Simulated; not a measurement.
# As (R-3m, 2 atoms in the cell): mode 4 Eg against volume, fitted and tested on a withheld row

The database entry behind the starting cell differs from later determinations by our own check (old inner coordinate), so it need not match the best structure at ambient conditions.

System: As (R-3m, 2 atoms in the cell), 2 As in the cell. From the study “Phonons of As (R-3m, 2 atoms in the cell) against volume”.

Method: DFT PBEsol, scalar-relativistic, plane waves, PAW; PAW set soft_1. Settings shared by all rows: cutoff 420 eV, 15×15×15 k-mesh. These are harmonic frequencies at zero temperature: anharmonic shifts, linewidths and thermal expansion are left out. The PAW files were made for PBE; the program adapts parts of them to the functional of the run, but their partial waves stay those of PBE, an approximation that was not tested in this session. Only the zone centre was solved, so an instability at another wavevector cannot show here.

Each mode is tracked from rest by its pattern, and modes that stay within 0.3 cm⁻¹ of each other stand once; shape and atoms are relaxed in each cell where symmetry leaves them free; all runs use 15×15×15 k points and Methfessel-Paxton smearing of 0.2 eV.

Computed values, one withheld:

```tsv
volume (Å³/atom)	mode 4 Eg (cm⁻¹)
18.767	134.18
19.184	141.10
19.602	148.65
20.019	155.82
20.436	161.05
20.644	?
20.853	164.94
21.27	167.65
21.687	170.28
22.104	173.77
```

Choose a law, fit it, and give the withheld mode 4 Eg (volume = 20.644 Å³/atom).

**Law.** A mode obeys ln ω = const − γ ln V where its Grüneisen parameter γ is constant; over this range γ drifts, so a cubic in u = ln(V/20.644) is fitted. In symbols, ln ω = c0 + c1 u + c2 u² + c3 u³, with mode 4 Eg in cm⁻¹.

**Fit.** Least squares on 9 rows gives c0 = 5.0917, c1 = 1.31, c2 = -6.6167 and c3 = 12.57.

```tsv
volume (Å³/atom)	ln ω	computed	fit	computed − fit
18.767	4.8992	134.18	133.729	0.451
19.184	4.9495	141.10	141.891	-0.791
19.602	5.0016	148.65	149.061	-0.411
20.019	5.0487	155.82	155.214	0.606
20.436	5.0817	161.05	160.412	0.638
20.853	5.1056	164.94	164.718	0.222
21.27	5.1219	167.65	168.219	-0.569
21.687	5.1374	170.28	171.006	-0.726
22.104	5.1577	173.77	173.180	0.590
```

At u = 0 the slope gives γ = −c1 = -1.31, and γ changes by −2 c2 = 13.2 per unit of ln V.

**Prediction.** At volume = 20.644 Å³/atom, the fit gives ln ω = 5.0917, so the law predicts 162.666 cm⁻¹. The computed value is 163.00 cm⁻¹, 0.334 above the prediction (0.2 % of it). The row lies between fitted rows, so this is an interpolation.

Measured cost of this study's runs, whether or not they are used above (PBEsol, As, 2 atoms, k-mesh 15×15×15, cutoff 420 eV), all on 4 threads of Intel Xeon at 2.70GHz, shared host:

| run | runs | wall time |
| --- | --- | --- |
| cell relaxation | 11 | 15 to 31 s each |
| DFPT phonons | 10 | 62 to 73 s each |

[Logs are printed without paths, hosts, clocks, repeated set-up lines and the standing remarks that a program may print on its own settings, such as how far it seeks lower states.]

[Hosts, paths, dates, database ids (printed as entryN), source tags and the programs' standing remarks are cut or masked in the printed files.]
